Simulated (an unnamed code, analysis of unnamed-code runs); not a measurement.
## The self-interstitial Zn_i (4-fold void) in Li2ZnCl4 (Fd-3m) at charge 0

How does the lattice of Li2ZnCl4 (Fd-3m) respond to Zn_i (4-fold void) at charge 0, and which states lie at the filling edge? The model is a cell of 56 host atoms with 1 Zn put in.

Program: the unnamed code. Level of theory: plane-wave PAW DFT, PBEsol; relaxation and single points of a defect supercell. Results are calculated unless marked as measured.

**1. Starting point**

The cell holds 57 atoms: 16 Li, 9 Zn and 32 Cl. Cell: a = 10.232 Å, b = 10.232 Å, c = 10.232 Å, α = 90.0°, β = 90.0°, γ = 90.0°. It derives from Li2ZnCl4 (space group Fd-3m). Nearest the centre at fractional (0.125, 0.409, 0.341): Zn57 at 0.00 Å, Zn21 at 2.27 Å, Zn18 at 2.27 Å, Cl49 at 2.27 Å, Cl46 at 2.27 Å, Cl31 at 2.64 Å, Cl33 at 2.64 Å, Cl41 at 2.96 Å.

Screening for the image-charge correction: ε∞ = 3.24, ε0 = 8.04, from a response run on this crystal (DFPT, PBEsol) at that run's own cell.

The cell's shortest repeat is 10.2 Å.

**2. Relaxing the atoms, PBEsol**

Random displacements of about 0.05 Å break the site symmetry at the start, so that the relaxation can reach a distorted minimum if there is one. Forces are taken at the zone centre alone.

File q0.relax_smeared/input.yaml:

```yaml
crystal:
  lattice:
    - [10.23227833, 0.0, 0.0]
    - [0.0, 10.23227833, 0.0]
    - [0.0, 0.0, 10.23227833]
  atoms:
    - { symbol: Li, position: [0.375, 0.375, 0.625] }
    - { symbol: Li, position: [0.375, 0.875, 0.125] }
    - { symbol: Li, position: [0.875, 0.375, 0.125] }
    - { symbol: Li, position: [0.875, 0.875, 0.625] }
    - { symbol: Li, position: [0.375, 0.125, 0.875] }
    - { symbol: Li, position: [0.375, 0.625, 0.375] }
    - { symbol: Li, position: [0.875, 0.125, 0.375] }
    - { symbol: Li, position: [0.875, 0.625, 0.875] }
    - { symbol: Li, position: [0.125, 0.125, 0.625] }
    - { symbol: Li, position: [0.125, 0.625, 0.125] }
    - { symbol: Li, position: [0.625, 0.125, 0.125] }
    - { symbol: Li, position: [0.625, 0.625, 0.625] }
    - { symbol: Li, position: [0.125, 0.375, 0.875] }
    - { symbol: Li, position: [0.125, 0.875, 0.375] }
    - { symbol: Li, position: [0.625, 0.375, 0.375] }
    - { symbol: Li, position: [0.625, 0.875, 0.875] }
    - { symbol: Zn, position: [0.0, 0.0, 0.0] }
    - { symbol: Zn, position: [0.0, 0.5, 0.5] }
    - { symbol: Zn, position: [0.5, 0.0, 0.5] }
    - { symbol: Zn, position: [0.5, 0.5, 0.0] }
    - { symbol: Zn, position: [0.25, 0.25, 0.25] }
    - { symbol: Zn, position: [0.25, 0.75, 0.75] }
    - { symbol: Zn, position: [0.75, 0.25, 0.75] }
    - { symbol: Zn, position: [0.75, 0.75, 0.25] }
    - { symbol: Cl, position: [0.37837204, 0.12162796, 0.12162796] }
    - { symbol: Cl, position: [0.37837204, 0.62162796, 0.62162796] }
    - { symbol: Cl, position: [0.87837204, 0.12162796, 0.62162796] }
    - { symbol: Cl, position: [0.87837204, 0.62162796, 0.12162796] }
    - { symbol: Cl, position: [0.37162796, 0.37162796, 0.87162796] }
    - { symbol: Cl, position: [0.37162796, 0.87162796, 0.37162796] }
    - { symbol: Cl, position: [0.87162796, 0.37162796, 0.37162796] }
    - { symbol: Cl, position: [0.87162796, 0.87162796, 0.87162796] }
    - { symbol: Cl, position: [0.37837204, 0.37837204, 0.37837204] }
    - { symbol: Cl, position: [0.37837204, 0.87837204, 0.87837204] }
    - { symbol: Cl, position: [0.87837204, 0.37837204, 0.87837204] }
    - { symbol: Cl, position: [0.87837204, 0.87837204, 0.37837204] }
    - { symbol: Cl, position: [0.37162796, 0.12837204, 0.62837204] }
    - { symbol: Cl, position: [0.37162796, 0.62837204, 0.12837204] }
    - { symbol: Cl, position: [0.87162796, 0.12837204, 0.12837204] }
    - { symbol: Cl, position: [0.87162796, 0.62837204, 0.62837204] }
    - { symbol: Cl, position: [0.12837204, 0.37162796, 0.62837204] }
    - { symbol: Cl, position: [0.12837204, 0.87162796, 0.12837204] }
    - { symbol: Cl, position: [0.62837204, 0.37162796, 0.12837204] }
    - { symbol: Cl, position: [0.62837204, 0.87162796, 0.62837204] }
    - { symbol: Cl, position: [0.12837204, 0.12837204, 0.87162796] }
    - { symbol: Cl, position: [0.12837204, 0.62837204, 0.37162796] }
    - { symbol: Cl, position: [0.62837204, 0.12837204, 0.37162796] }
    - { symbol: Cl, position: [0.62837204, 0.62837204, 0.87162796] }
    - { symbol: Cl, position: [0.12162796, 0.37837204, 0.12162796] }
    - { symbol: Cl, position: [0.12162796, 0.87837204, 0.62162796] }
    - { symbol: Cl, position: [0.62162796, 0.37837204, 0.62162796] }
    - { symbol: Cl, position: [0.62162796, 0.87837204, 0.12162796] }
    - { symbol: Cl, position: [0.12162796, 0.12162796, 0.37837204] }
    - { symbol: Cl, position: [0.12162796, 0.62162796, 0.87837204] }
    - { symbol: Cl, position: [0.62162796, 0.12162796, 0.87837204] }
    - { symbol: Cl, position: [0.62162796, 0.62162796, 0.37837204] }
    - { symbol: Zn, position: [0.125, 0.408707, 0.341293] }
  host:
    repeats: [1, 1, 1]
    atoms:
      - { symbol: Li, position: [0.375, 0.375, 0.625] }
      - { symbol: Li, position: [0.375, 0.875, 0.125] }
      # ... 54 more atoms of the perfect host
basis:
  ecutwfc: 420
  xc_grid: 2
hamiltonian:
  xc: pbesol
  pseudopotentials: { kind: paw, paw: { folder: soft_1 }, xc_functional: pbe }
kpoints:
  mp_grid: { grid: [1, 1, 1] }
scf:
  occupations: { method: fermi_dirac, width: 0.01 }
  max_iter: 60
output:
  forces: true
  charged_corrections:
    epsilon: 3.24
    static_epsilon: 8.04
    defect_position: [0.125, 0.408707, 0.341293]
relax:
  f_tol: 0.01
  max_steps: 80
  random_displacement: { amplitude: 0.05, seed: 6556 }
checkpoint:
  write: "../q0.relax_smeared.run"
  compress: false
  write_wavefunctions: true
  write_every: 100000
```

Command:

```sh
$ dft run input.yaml --threads 4 --pin off --max-ram 7536MiB --backend cpu --events-out ev --progress --plain --runs-dir out
```

Numbers of over 12 decimals in the logs are rounded to 6 here.

What it wrote:

```text
[... repeated set-up lines and file paths are left out, and long positions are rounded to six places ...]
Engine: dft, aarch64-unknown-linux-gnu
Pseudopotentials: kind: paw
Pseudopotential: Li, paw, valence charge 3, recommended cutoff 420 eV (normal), soft_1/Li.paw
Pseudopotential: Zn, paw, valence charge 12, recommended cutoff 420 eV (normal), soft_1/Zn.paw
Pseudopotential: Cl, paw, valence charge 7, recommended cutoff 420 eV (normal), soft_1/Cl.paw
Functional definition: PBEsol
  exchange = pbesol_x
  correlation = pbesol_c
Crystal: 57 atoms, lattice volume = 1071.315 Å³
Basis set: ecut = 420 eV, 20863 PW (Γ), exchange–correlation on 144×144×144 points (8 copies of the dense FFT grid, shifted against one another)
Bands: 247, of which v1, the nominal top of the filled ones, is band 190 counted from 1 (189 counted from 0)
Symmetry: 1 space group operations
k-points: 1
Non-local potential: Li, projectors of the file, l = 0: 3, l = 1: 2, l = 2: 1
Non-local potential: Zn, projectors of the file, l = 0: 2, l = 1: 2, l = 2: 3, l = 3: 1
Non-local potential: Cl, projectors of the file, l = 0: 2, l = 1: 2, l = 2: 1
PAW form: soft (Blöchl's): semilocal exchange-correlation on the pseudo side does not see the compensation charge
PAW frozen core: Zn, regenerated for the run's functional, and the local potential with it (the file was generated under x = pbe(κ = 0.804, μ = 0.219515), c = pbe(β = 0.066725))
PAW frozen core: Cl, regenerated for the run's functional, and the local potential with it (the file was generated under x = pbe(κ = 0.804, μ = 0.219515), c = pbe(β = 0.066725))
PAW one-centre angular grid: Li, 110 points (default); XC on 64 Gauss nodes
PAW one-centre angular grid: Zn, 590 points (default); XC on 64 Gauss nodes
PAW one-centre angular grid: Cl, 110 points (default); XC on 64 Gauss nodes
Initial density: superposition of atomic densities (chi_scale 0.1, normalization cell, long waves kept (reshape's long-wave potential 0.46 eV rms))
Initial wavefunctions: pseudopotential atomic-orbital guess
Functional: x = pbesol(κ = 0.804, μ = 0.123457), c = pbesol(β = 0.046)
SCF iter   1: F=—  HF=-66824.784177 eV  |F-HF|=—  |Δ(HF+E_count)|=         —  Δρ=8.82e-2  dr2=6.69e1  ethr=3.10e-3  ⟨swp⟩=8.0  Hψ=1353  notcnv=0  defer=37
preconditioner: auto → Resta (q_TF=auto, 2.295 Å⁻¹)  ε∞=3.4  [insulator: Δε(μ)=1.465 eV  Ē_g=13.636 eV  σ=0.010 eV  W_gap=1.00  n_scr=202 (ndim 8)  ℏωp=21.2 eV  f_vac=0.000  D(μ)=0.00/eV (n_scr^D=0)  ε∞_Penn≈3.4]
SCF iter   2: F=—  HF=-66804.481628 eV  |F-HF|=—  |Δ(HF+E_count)|=    2.03e1  Δρ=1.48e-2  dr2=3.05e0  ethr=3.10e-3  ⟨swp⟩=5.0  Hψ=728  notcnv=0  defer=49
SCF iter   3: F=—  HF=-66802.450562 eV  |F-HF|=—  |Δ(HF+E_count)|=    2.03e0  Δρ=1.10e-2  dr2=1.47e0  ethr=8.04e-4  ⟨swp⟩=3.0  Hψ=442  notcnv=0  defer=49
SCF iter   4: F=—  HF=-66802.354014 eV  |F-HF|=—  |Δ(HF+E_count)|=   9.65e-2  Δρ=6.32e-3  dr2=2.93e-1  ethr=3.86e-4  ⟨swp⟩=3.0  Hψ=443  notcnv=0  defer=49
SCF iter   5: F=—  HF=-66802.502437 eV  |F-HF|=—  |Δ(HF+E_count)|=   1.48e-1  Δρ=3.57e-3  dr2=1.47e-1  ethr=7.71e-5  ⟨swp⟩=4.0  Hψ=360  notcnv=0  defer=49
SCF iter   6: F=—  HF=-66802.470157 eV  |F-HF|=—  |Δ(HF+E_count)|=   3.23e-2  Δρ=1.47e-3  dr2=1.54e-2  ethr=3.87e-5  ⟨swp⟩=3.0  Hψ=441  notcnv=0  defer=49
SCF iter   7: F=—  HF=-66802.464676 eV  |F-HF|=—  |Δ(HF+E_count)|=   5.48e-3  Δρ=4.91e-4  dr2=2.18e-3  ethr=4.06e-6  ⟨swp⟩=3.0  Hψ=349  notcnv=0  defer=49
SCF iter   8: F=—  HF=-66802.467501 eV  |F-HF|=—  |Δ(HF+E_count)|=   2.82e-3  Δρ=1.86e-4  dr2=3.31e-4  ethr=5.72e-7  ⟨swp⟩=2.0  Hψ=348  notcnv=0  defer=49
SCF iter   9: F=—  HF=-66802.467941 eV  |F-HF|=—  |Δ(HF+E_count)|=   4.40e-4  Δρ=1.63e-4  dr2=1.54e-4  ethr=8.71e-8  ⟨swp⟩=2.0  Hψ=340  notcnv=0  defer=49
SCF iter  10: F=—  HF=-66802.467888 eV  |F-HF|=—  |Δ(HF+E_count)|=   5.30e-5  Δρ=1.93e-5  dr2=4.84e-6  ethr=4.06e-8  ⟨swp⟩=2.0  Hψ=340  notcnv=0  defer=49
SCF iter  11: F=-66802.467894 eV  HF=-66802.467894 eV  |F-HF|=3.70e-7  |Δ(HF+E_count)|=   6.20e-6  Δρ=1.02e-5  dr2=9.11e-7  ethr=6.58e-10  ⟨swp⟩=4.0  Hψ=788  notcnv=0
SCF 1 converged in 11 iterations: F = -66802.467894 eV  dr2 = 9.11e-7
  greatest PAW one-centre occupation: 1.000 electrons in one spin orbital (limit 2), on the Li atom at site 4 (counted from 0), in its partial waves of l = 0
relax step   1: F+E_penalty+E_count = -66802.46789442 eV  Δ(F+E_penalty+E_count) = +0.000e0 eV  max|allowed force component| = 2.774e0 eV/Å  Δτ_max = 0.0000 Å  (11 SCF iters, dr2 threshold 2.50e-6 eV, accepted)
[... the SCF cycles and remarks between the steps are left out from here to the last step ...]
relax step   2: F+E_penalty+E_count = -66803.73113971 eV  Δ(F+E_penalty+E_count) = -1.263e0 eV  max|allowed force component| = 1.464e0 eV/Å  Δτ_max = 0.1949 Å  (6 SCF iters, dr2 threshold 1.00e-4 eV, accepted)
relax step   3: F+E_penalty+E_count = -66804.16102625 eV  Δ(F+E_penalty+E_count) = -4.299e-1 eV  max|allowed force component| = 7.645e-1 eV/Å  Δτ_max = 0.2000 Å  (6 SCF iters, dr2 threshold 1.00e-4 eV, accepted)
relax step   4: F+E_penalty+E_count = -66804.39855773 eV  Δ(F+E_penalty+E_count) = -2.375e-1 eV  max|allowed force component| = 4.650e-1 eV/Å  Δτ_max = 0.2000 Å  (6 SCF iters, dr2 threshold 1.00e-4 eV, accepted)
relax step   5: F+E_penalty+E_count = -66804.57310272 eV  Δ(F+E_penalty+E_count) = -1.745e-1 eV  max|allowed force component| = 4.370e-1 eV/Å  Δτ_max = 0.1968 Å  (6 SCF iters, dr2 threshold 5.89e-5 eV, accepted)
relax step   6: F+E_penalty+E_count = -66804.76841042 eV  Δ(F+E_penalty+E_count) = -1.953e-1 eV  max|allowed force component| = 5.381e-1 eV/Å  Δτ_max = 0.2000 Å  (7 SCF iters, dr2 threshold 7.06e-5 eV, accepted)
relax step   7: F+E_penalty+E_count = -66804.75262720 eV  Δ(F+E_penalty+E_count) = +1.578e-2 eV  max|allowed force component| = 6.144e-1 eV/Å  Δτ_max = 0.2000 Å  (6 SCF iters, dr2 threshold 1.00e-4 eV, rejected (line search))
relax step   8: F+E_penalty+E_count = -66804.83995192 eV  Δ(F+E_penalty+E_count) = -7.154e-2 eV  max|allowed force component| = 1.006e-1 eV/Å  Δτ_max = 0.0967 Å  (9 SCF iters, accepted)
relax step   9: F+E_penalty+E_count = -66804.83727748 eV  Δ(F+E_penalty+E_count) = +2.674e-3 eV  max|allowed force component| = 1.333e-1 eV/Å  Δτ_max = 0.0803 Å  (8 SCF iters, dr2 threshold 6.33e-7 eV, rejected (line search))
relax step  10: F+E_penalty+E_count = -66804.84726417 eV  Δ(F+E_penalty+E_count) = -7.312e-3 eV  max|allowed force component| = 3.954e-2 eV/Å  Δτ_max = 0.0402 Å  (8 SCF iters, accepted)
relax step  11: F+E_penalty+E_count = -66804.84848776 eV  Δ(F+E_penalty+E_count) = -1.224e-3 eV  max|allowed force component| = 1.317e-2 eV/Å  Δτ_max = 0.0286 Å  (7 SCF iters, accepted)
SCF iter   1: F=—  HF=-66804.847825 eV  |F-HF|=—  |Δ(HF+E_count)|=         —  Δρ=4.01e-4  dr2=1.12e-3  ethr=3.57e-6  ⟨swp⟩=6.0  Hψ=691  notcnv=0  defer=48
SCF iter   2: F=—  HF=-66804.847534 eV  |F-HF|=—  |Δ(HF+E_count)|=   2.91e-4  Δρ=2.01e-4  dr2=2.36e-4  ethr=2.96e-7  ⟨swp⟩=2.0  Hψ=391  notcnv=0  defer=48
SCF iter   3: F=—  HF=-66804.847452 eV  |F-HF|=—  |Δ(HF+E_count)|=   8.19e-5  Δρ=2.41e-5  dr2=5.24e-6  ethr=6.21e-8  ⟨swp⟩=3.0  Hψ=342  notcnv=0  defer=48
SCF iter   4: F=—  HF=-66804.848630 eV  |F-HF|=—  |Δ(HF+E_count)|=   1.18e-3  Δρ=2.06e-5  dr2=2.63e-6  ethr=1.38e-9  ⟨swp⟩=2.0  Hψ=389  notcnv=0  defer=48
SCF iter   5: F=—  HF=-66804.848629 eV  |F-HF|=—  |Δ(HF+E_count)|=   9.82e-7  Δρ=5.81e-6  dr2=3.14e-7  ethr=6.92e-10  ⟨swp⟩=2.0  Hψ=341  notcnv=0  defer=48
SCF iter   6: F=-66804.848629 eV  HF=-66804.848629 eV  |F-HF|=1.36e-8  |Δ(HF+E_count)|=  6.55e-10  Δρ=1.57e-6  dr2=3.64e-8  ethr=2.63e-11  ⟨swp⟩=5.0  Hψ=786  notcnv=0
SCF 12 converged in 6 iterations: F = -66804.848629 eV  dr2 = 3.64e-8
relax step  12: F+E_penalty+E_count = -66804.84862865 eV  Δ(F+E_penalty+E_count) = -1.409e-4 eV  max|allowed force component| = 7.820e-3 eV/Å  Δτ_max = 0.0094 Å  (6 SCF iters, accepted)
NSCF: frozen V_eff on 1 k-points
the band table was solved once a step of the walk had ended and its energy, with any forces and stress, was formed, with the checks that follow a solve (1214 applications of the Hamiltonian). They found nothing against the state; [...]
SCF converged after 6 iterations
Free energy (F): -66804.848629 eV
Harris-Foulkes:  -66804.848629 eV  (|F-HF|=1.36e-8)
Internal energy: -66804.848629 eV  (E = F + TS)
E sigma→0 (E₀):  -66804.848629 eV
Fermi energy:    5.648378 eV
--- Per-component energies (eV) ---
  E_band       = -2047.210537
  E_kinetic    = 6492.585438
  E_local      = -30525.455559  (includes V_loc(G=0)·N_el)
  E_nonlocal   = 8113.087564
  E_hartree    = 11202.191385
  E_xc         = -4252.690443
  E_vxc        = -4368.935754  (∫ρ·V_xc dr)
  E_paw        = -37648.641298  (= ΣΔE_a)
  E_vpaw       = -4162.880174  (= ΣTr[D̂ρ^β])
  E_aug_tail   = 0.005254  (compensation charges beyond the density's cutoff)
  E_ewald      = -20195.617002
  E_core_change = 9.686033  (= ΣΔE_core)
  E_smearing   = -0.000000  (= −TS)
  E_closure    = 0.000000  (closes the sum)
  Σ components = -66804.848629   (vs F -66804.848629, Δ=0.00e0)
--- Forces (eV/Å), atoms counted from 1 ---
  atom   1  Li    -0.00052730     0.00069237     0.00033792
  atom   2  Li    -0.00135851    -0.00193354     0.00035790
  [... 7 atoms left out ...]
  atom  10  Li     0.00022298     0.00111181     0.00023532
  [... 7 atoms left out ...]
  atom  18  Zn    -0.00781803     0.00305268     0.00716626
  [... 2 atoms left out ...]
  atom  21  Zn    -0.00168435    -0.00032813     0.00100618
  [... 9 atoms left out ...]
  atom  31  Cl    -0.00168912    -0.00102203    -0.00240155
  [... 1 atom left out ...]
  atom  33  Cl     0.00090532    -0.00101749    -0.00041580
  [... 7 atoms left out ...]
  atom  41  Cl     0.00246549    -0.00143254     0.00261737
  [... 4 atoms left out ...]
  atom  46  Cl     0.00238889     0.00197067    -0.00274362
  [... 2 atoms left out ...]
  atom  49  Cl     0.00013630    -0.00187106    -0.00352594
  [... 3 atoms left out ...]
  atom  53  Cl     0.00095923     0.00116896    -0.00114358
  [... 3 atoms left out ...]
  atom  57  Zn     0.00642900    -0.00387477    -0.00523900
  max |Σ_I F_I| component: 8.62e-5 eV/Å
--- Band table (eV) ---
  k-point 0: bands = ["-40.5644", "-40.5029", "-40.4486", "-40.4481", [... 239 left out ...] "12.0498", "12.1157", "12.1215", "12.1356"]
--- Relaxed structure (12 steps of the walk, 10 accepted, 0 SCFs on fresh bases) ---
  F+E_penalty+E_count = -66804.84862865 eV   max|allowed force component| = 7.820e-3 eV/Å
  atoms:
    - { symbol: Li, position: [0.365371, 0.372278, 0.637831] }
    - { symbol: Li, position: [0.381567, 0.872365, 0.118056] }
    [... 7 atoms left out ...]
    - { symbol: Li, position: [0.134551, 0.662461, 0.100921] }
    [... 7 atoms left out ...]
    - { symbol: Zn, position: [-0.017386, 0.468397, 0.516789] }
    [... 2 atoms left out ...]
    - { symbol: Zn, position: [0.254433, 0.222390, 0.245224] }
    [... 9 atoms left out ...]
    - { symbol: Cl, position: [0.837097, 0.349858, 0.368709] }
    [... 1 atom left out ...]
    - { symbol: Cl, position: [0.364566, 0.373804, 0.373704] }
    [... 7 atoms left out ...]
    - { symbol: Cl, position: [0.130656, 0.349912, 0.662071] }
    [... 4 atoms left out ...]
    - { symbol: Cl, position: [0.173432, 0.681308, 0.325950] }
    [... 2 atoms left out ...]
    - { symbol: Cl, position: [0.125875, 0.373680, 0.134806] }
    [... 3 atoms left out ...]
    - { symbol: Cl, position: [0.115223, 0.126344, 0.384195] }
    [... 3 atoms left out ...]
    - { symbol: Zn, position: [0.137970, 0.464535, 0.360734] }
```

It took 72 s on 4 threads of Arm Neoverse V1, shared host; peak memory 1.1 GiB.

Step by step:

```
step  energy less that of the first step (eV)  largest force component (eV/Å)
   1                                   0.0000                          2.7745
   2                                  -1.2632                          1.4643
   3                                  -1.6931                          0.7645
   4                                  -1.9307                          0.4650
   5                                  -2.1052                          0.4370
   6                                  -2.3005                          0.5381
   7                                  -2.2847                          0.6144
   8                                  -2.3721                          0.1006
   9                                  -2.3694                          0.1333
  10                                  -2.3794                          0.0395
  11                                  -2.3806                          0.0132
  12                                  -2.3807                          0.0078
```

Relaxation steps 7, 9 were tried and not accepted.

The atoms that moved most (Å, from the sites as typed, ahead of the random displacement, the mean shift of all atoms taken out):

```
atom      dx      dy      dz  length
Cl46   0.458   0.543  -0.464   0.848
Zn57   0.129   0.573   0.203   0.621
Li10   0.094   0.385  -0.243   0.465
 Li6   0.236   0.383  -0.098   0.460
Cl31  -0.357  -0.221  -0.026   0.421
Cl41   0.020  -0.220   0.349   0.413
Zn18  -0.181  -0.322   0.176   0.409
Zn21   0.042  -0.281  -0.045   0.287
```

The largest force component ends at 0.0078 eV/Å, within the tolerance of 0.01 eV/Å. The energy fell by 2.38 eV, counted from the randomly displaced start.

Neighbours of Zn57 at the end:

```
atom  distance (Å)
Zn18         2.253
Cl46         2.276
Cl49         2.495
Cl33         2.501
Zn21         2.993
Cl31         3.296
Cl41         3.300
Li10         3.342
 Li6         3.346
```

(Continued in part 2 of 2.)

[Logs are printed without paths, hosts, clocks, repeated set-up lines and the standing remarks that a program may print on its own settings, such as how far it seeks lower states.]

[Hosts, paths, dates, database ids (printed as entryN), source tags and the programs' standing remarks are cut or masked in the printed files.]

[A defect's name tells the site on which it was built; relaxed atoms can leave that site.]

[For some hosts the program warned that the k-mesh of the response run may be too coarse for force constants and the static dielectric constant; such warnings are not shown here.]
